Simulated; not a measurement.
## Is ThS (Fm-3m) stable when the ions move?

Wanted: self-consistent phonon frequencies, thermal pressure and a stability verdict for ThS.

Program: an electronic-structure code. Level of theory: DFT PBE, scalar-relativistic, plane waves, norm-conserving pseudopotentials (unnamed code's own file for Th). Results are calculated unless marked as measured.

## Step 1: The structure

It takes space group Fm-3m (No. 225, cubic). Conventional cell: a = 5.682 Å, b = 5.682 Å, c = 5.682 Å, α = 90.00°, β = 90.00°, γ = 90.00°. Nearest to Th lie 6 S at 2.84 Å. S has 6 Th at 2.84 Å nearest. Farther neighbours and most contacts between anions are not listed.

## Step 2: A first coarse run

A cheap single point shows whether the cell is a metal or an insulator and how far it is from rest; that sets the k-mesh and the occupations of what follows.

File input.yaml:

```yaml
crystal:
  lattice:
    - [0.0, 2.841, 2.841]
    - [2.841, 0.0, 2.841]
    - [2.841, 2.841, 0.0]
  atoms:
    - { symbol: Th, position: [0.0, 0.0, 0.0] }
    - { symbol: S, position: [0.5, 0.5, 0.5] }
kpoints:
  mp_grid: { grid: [6, 6, 6] }
hamiltonian:
  xc: pbe
  pseudopotentials: { kind: nc, accuracy: standard }
scf:
  occupations: { method: gaussian, width: 0.1 }
  lower_state_search: "off"
output:
  forces: true
  stress: true
  eigenvalues: true
```

On the command line:

```
$ dft run input.yaml --threads 18 --pin off --max-ram 92160MiB --backend cuda --events-out ev --progress --plain --runs-dir out --max-vram 78GiB
```

Numbers of over 12 decimals in the logs are rounded to 6 here.

What it wrote:

```text
Engine: dft, aarch64-unknown-linux-gnu
Pseudopotentials: kind: nc
Pseudopotential: Th, nc, valence charge 22, recommended cutoff 950 eV (normal), Th.nc.paw
Pseudopotential: S, nc, valence charge 6, recommended cutoff 770 eV (normal), S.nc.paw (PseudoDojo's, or run here from an input of PseudoDojo's; its table is named by hamiltonian.pseudopotentials.accuracy)
Functional definition: PBE
  parameter kappa = 0.804
  parameter beta = 0.066725
  exchange = pbe_x(kappa = kappa, mu = beta*pi^2/3)
  correlation = pbe_c(beta = beta)
device memory: the entry about to start is reckoned to put 1.3 GiB on a device that reports 175.0 GiB free (of which the cap on the GPU budget leaves the run 78.0 GiB)
GPU FFT provider: cuFFT
GPU libraries: cuBLAS 13.8.1, cuFFT 12.4.0, cuSOLVER 12.3.2
GPU matrix products: emulated (plane waves: as basis.precision tells), large ones in fixed point in workspaces of 1.00 GiB
Crystal: 2 atoms, lattice volume = 45.861 Å³
Basis set: ecut = 950 eV, 3071 PW (Γ), exchange–correlation on 90×90×90 points (8 copies of the dense FFT grid, shifted against one another)
Bands: 18, of which v1, the nominal top of the filled ones, is band 14 counted from 1 (13 counted from 0)
Symmetry: 48 space group operations
Space group: Fm-3m (ITA 225), of the structure as read, at distance tolerance 3.6e-5 Å
k-points: 16 of 216
Non-local potential: Th, projectors of the file, l = 0: 2, l = 1: 2, l = 2: 2, l = 3: 2
Non-local potential: S, projectors of the file, l = 0: 2, l = 1: 2, l = 2: 2
Initial density: superposition of atomic densities (chi_scale 0.1, normalization cell, long waves kept (reshape's long-wave potential 0.00 eV rms))
Initial wavefunctions: pseudopotential atomic-orbital guess
GPU buffer pool allocated for 91125 grid points (all kernels)
GPU transforms: local potential and band sums: pruned to the plane-wave sphere, on 45×45×45
Functional: x = pbe(κ = 0.804, μ = 0.219515), c = pbe(β = 0.066725)
SCF iter   1: F=—  HF=-5023.583948 eV  |F-HF|=—  |Δ(HF+E_count)|=         —  Δρ=3.90e-2  dr2=9.36e-1  ethr=3.10e-3  ⟨swp⟩=5.9  Hψ=1522  notcnv=0
preconditioner: auto → Kerker (q_TF=auto, 2.513 Å⁻¹)  [metal: Δε(μ)=0.012 eV  Ē_g=11.376 eV  σ=0.100 eV  W_gap=0.07  n_scr=14 (ndim 8)  ℏωp=21.9 eV  f_vac=0.000  D(μ)=3.56/eV (n_scr^D=50)]
SCF iter   2: F=—  HF=-5023.367294 eV  |F-HF|=—  |Δ(HF+E_count)|=   2.17e-1  Δρ=1.55e-2  dr2=1.38e-1  ethr=3.10e-3  ⟨swp⟩=3.2  Hψ=556  notcnv=0
SCF iter   3: F=—  HF=-5023.337352 eV  |F-HF|=—  |Δ(HF+E_count)|=   2.99e-2  Δρ=3.14e-3  dr2=3.20e-3  ethr=4.93e-4  ⟨swp⟩=4.4  Hψ=640  notcnv=0
SCF iter   4: F=—  HF=-5023.337391 eV  |F-HF|=—  |Δ(HF+E_count)|=   3.83e-5  Δρ=8.73e-4  dr2=2.10e-4  ethr=1.14e-5  ⟨swp⟩=2.4  Hψ=618  notcnv=0
SCF iter   5: F=—  HF=-5023.337403 eV  |F-HF|=—  |Δ(HF+E_count)|=   1.29e-5  Δρ=2.07e-4  dr2=8.71e-6  ethr=7.51e-7  ⟨swp⟩=2.0  Hψ=368  notcnv=0
SCF iter   6: F=—  HF=-5023.337634 eV  |F-HF|=—  |Δ(HF+E_count)|=   2.30e-4  Δρ=3.29e-5  dr2=5.98e-7  ethr=3.11e-8  ⟨swp⟩=2.2  Hψ=447  notcnv=0
SCF iter   7: F=-5023.337634 eV  HF=-5023.337634 eV  |F-HF|=1.12e-8  |Δ(HF+E_count)|=   8.21e-9  Δρ=1.36e-5  dr2=4.73e-8  ethr=3.57e-10  ⟨swp⟩=8.6  Hψ=2034  notcnv=0
SCF 1 converged in 7 iterations: F = -5023.337634 eV  dr2 = 4.73e-8
SCF converged after 7 iterations
Free energy (F): -5023.337634 eV
Harris-Foulkes:  -5023.337634 eV  (|F-HF|=1.12e-8)
Internal energy: -5023.319084 eV  (E = F + TS)
E sigma→0 (E₀):  -5023.328359 eV
Entropy (-TS):   -0.018549 eV (-9.275 meV/atom)
Fermi energy:    17.313454 eV
--- Per-component energies (eV) ---
  E_band       = -599.654690
  E_kinetic    = 1795.279684
  E_local      = -3558.571947  (includes V_loc(G=0)·N_el)
  E_nonlocal   = -352.731924
  E_hartree    = 1057.282577
  E_xc         = -579.041701
  E_vxc        = -598.186068  (∫ρ·V_xc dr)
  E_ewald      = -3385.535773
  E_smearing   = -0.018549  (= −TS)
  E_closure    = 0.000000  (closes the sum)
  Σ components = -5023.337634   (vs F -5023.337634, Δ=0.00e0)
--- Forces (eV/Å), atoms counted from 1 ---
  atom   1  Th     0.00000000     0.00000000     0.00000000
  atom   2  S      0.00000000    -0.00000000    -0.00000000
  max |Σ_I F_I| component: 1.24e-22 eV/Å
--- Stress (GPa, compression-positive) ---
        2.693123       0.000000      -0.000000
        0.000000       2.693123      -0.000000
       -0.000000       0.000000       2.693123
  P = ⅓ Tr σ = 2.6931 GPa (26.931 kbar)
--- Band table (eV; the first three rows and the last of 16) ---
  k-point 0: bands = [... 10 lower, 13.2763, 13.2763, 13.2763, 16.9136, 16.9136, 16.9136, 18.1437, 18.1437]
  k-point 1: bands = [... 10 lower, 12.3490, 12.7634, 12.7634, 16.6804, 17.2964, 17.2964, 18.7581, 18.7581]
  k-point 2: bands = [... 10 lower, 10.9900, 12.0143, 12.0143, 17.1533, 18.1306, 18.1306, 19.3427, 19.3427]
  k-point 15: bands = [... 10 lower, 12.0665, 13.2854, 13.4547, 15.8798, 18.1196, 19.1355, 19.3056, 19.3184]
```

Elapsed: 0.89 s, on 1 × NVIDIA GB200 with 18 threads of Arm Neoverse V2, shared host; peak memory 1 GiB; 1.2 s of CPU time.

Numbers from this step:

| Item | Value |
| --- | --- |
| pressure | 2.693 GPa |
| volume per atom | 22.93 Å³/atom |
| gap on the k-mesh | 0 eV |

The start is under 2.7 GPa at this level and looks like a metal on this mesh.

## Step 3: The given cell once more, occupations Gaussian, smearing width 0.1 eV

The cell is kept at the size of the database entry and symmetry fixes every atom, so there is nothing to relax; the run only refines mesh or occupations.

Edit input.yaml of step 2 so:

```diff
@@ -9,3 +9,3 @@
 kpoints:
-  mp_grid: { grid: [6, 6, 6] }
+  mp_grid: { grid: [12, 12, 12] }
 hamiltonian:
```

The mesh is denser.

What it wrote:

```text
[...]
GPU FFT provider: cuFFT
GPU libraries: cuBLAS 13.8.1, cuFFT 12.4.0, cuSOLVER 12.3.2
[...]
Crystal: 2 atoms, lattice volume = 45.861 Å³
Basis set: ecut = 950 eV, 3071 PW (Γ), exchange–correlation on 90×90×90 points (8 copies of the dense FFT grid, shifted against one another)
Bands: 18, of which v1, the nominal top of the filled ones, is band 14 counted from 1 (13 counted from 0)
Symmetry: 48 space group operations
[...]
k-points: 72 of 1728
[...]
GPU buffer pool allocated for 91125 grid points (all kernels)
[...]
SCF iter   1: F=—  HF=-5023.626781 eV  |F-HF|=—  |Δ(HF+E_count)|=         —  Δρ=3.76e-2  dr2=8.67e-1  ethr=3.10e-3  ⟨swp⟩=5.9  Hψ=7049  notcnv=0
[...]
SCF iter   7: F=-5023.395935 eV  HF=-5023.395935 eV  |F-HF|=4.95e-9  |Δ(HF+E_count)|=   9.57e-9  Δρ=9.43e-6  dr2=2.34e-8  ethr=3.57e-10  ⟨swp⟩=8.6  Hψ=9080  notcnv=0
SCF 1 converged in 7 iterations: F = -5023.395935 eV  dr2 = 2.34e-8
SCF converged after 7 iterations
Free energy (F): -5023.395935 eV
[...]
Internal energy: -5023.391081 eV  (E = F + TS)
E sigma→0 (E₀):  -5023.393508 eV
Entropy (-TS):   -0.004855 eV (-2.427 meV/atom)
Fermi energy:    17.391568 eV
[...]
--- Stress (GPa, compression-positive) ---
        2.316839      -0.000000       0.000000
       -0.000000       2.316839       0.000000
        0.000000      -0.000000       2.316839
  P = ⅓ Tr σ = 2.3168 GPa (23.168 kbar)
--- Band table (eV; the first three rows and the last of 72) ---
  k-point 0: bands = [... 10 lower, 13.2763, 13.2763, 13.2763, 16.9101, 16.9101, 16.9101, 18.1384, 18.1384]
  k-point 1: bands = [... 10 lower, 12.9954, 13.1242, 13.1242, 16.7855, 17.0106, 17.0106, 18.3298, 18.3298]
  k-point 2: bands = [... 10 lower, 12.3496, 12.7638, 12.7638, 16.6755, 17.2911, 17.2911, 18.7461, 18.7461]
  k-point 71: bands = [... 10 lower, 11.6408, 13.3209, 13.3209, 17.0204, 17.0204, 19.1955, 19.1955, 19.3079]
```

It took 1.2 s on 1 × NVIDIA GB200 with 18 threads; peak memory 0.95 GiB.

Numbers from this step:

| Item | Value |
| --- | --- |
| pressure | 2.317 GPa |

The static pressure at this volume is 2.3 GPa, so this functional's own equilibrium cell is larger.

## Step 4: Single point at the given cell, occupations Methfessel-Paxton, smearing width 0.2 eV

The cell is kept at the size of the database entry and symmetry fixes every atom, so there is nothing to relax; the run only refines mesh or occupations.

Edit input.yaml of step 3 so:

```diff
@@ -14,3 +14,3 @@
 scf:
-  occupations: { method: gaussian, width: 0.1 }
+  occupations: { method: methfessel_paxton, width: 0.2 }
   lower_state_search: "off"
```

What it wrote:

```text
[...]
GPU FFT provider: cuFFT
GPU libraries: cuBLAS 13.8.1, cuFFT 12.4.0, cuSOLVER 12.3.2
[...]
Crystal: 2 atoms, lattice volume = 45.861 Å³
Basis set: ecut = 950 eV, 3071 PW (Γ), exchange–correlation on 90×90×90 points (8 copies of the dense FFT grid, shifted against one another)
Bands: 18, of which v1, the nominal top of the filled ones, is band 14 counted from 1 (13 counted from 0)
Symmetry: 48 space group operations
[...]
k-points: 72 of 1728
[...]
GPU buffer pool allocated for 91125 grid points (all kernels)
[...]
SCF iter   1: F=—  HF=-5023.622586 eV  |F-HF|=—  |Δ(HF+E_count)|=         —  Δρ=3.74e-2  dr2=8.60e-1  ethr=3.10e-3  ⟨swp⟩=5.6  Hψ=6908  notcnv=0
[...]
SCF iter   7: F=-5023.392791 eV  HF=-5023.392791 eV  |F-HF|=7.54e-9  |Δ(HF+E_count)|=   8.79e-9  S|Δr|=    0.00e0  Δρ=6.55e-6  dr2=1.65e-8  ethr=3.57e-10  ⟨swp⟩=9.1  Hψ=9599  notcnv=0
SCF 1 converged in 7 iterations: F = -5023.392791 eV  dr2 = 1.65e-8
SCF converged after 7 iterations
Stability not checked: this state was not tested for a lower state beside it, because cold or Methfessel-Paxton smearing, or corrected tetrahedra, fill the levels in a way that the test cannot read (fill_not_monotonic; see scf.lower_state_search)
Free energy (F): -5023.392791 eV
[...]
Internal energy: -5023.396452 eV  (E = F + TS)
E sigma→0 (E₀):  -5023.393706 eV
Entropy (-TS):   0.003661 eV (1.831 meV/atom)
Fermi energy:    17.401067 eV
[...]
--- Stress (GPa, compression-positive) ---
        2.289142       0.000000       0.000000
        0.000000       2.289142      -0.000000
       -0.000000       0.000000       2.289142
  P = ⅓ Tr σ = 2.2891 GPa (22.891 kbar)
--- Band table (eV; the first three rows and the last of 72) ---
  k-point 0: bands = [... 10 lower, 13.2761, 13.2761, 13.2761, 16.9097, 16.9097, 16.9097, 18.1378, 18.1378]
  k-point 1: bands = [... 10 lower, 12.9952, 13.1240, 13.1240, 16.7850, 17.0102, 17.0102, 18.3290, 18.3290]
  k-point 2: bands = [... 10 lower, 12.3494, 12.7637, 12.7637, 16.6750, 17.2905, 17.2905, 18.7447, 18.7447]
  k-point 71: bands = [... 10 lower, 11.6407, 13.3206, 13.3206, 17.0196, 17.0196, 19.1928, 19.1928, 19.3053]
```

Run time: 1 s. Hardware: 1 × NVIDIA GB200 with 18 threads; peak memory 0.95 GiB.

This step gave:

```yaml
pressure: 2.289 GPa
```

The static pressure at this volume is 2.3 GPa, so this functional's own equilibrium cell is larger.

(Continued in part 2 of 2.)

[Logs are printed without paths, hosts, clocks, repeated set-up lines and the standing remarks that a program may print on its own settings, such as how far it seeks lower states.]

[Hosts, paths, dates, database ids (printed as entryN), source tags and the programs' standing remarks are cut or masked in the printed files.]

[A step with changed settings may run another functional than the one named; its input shows which.]
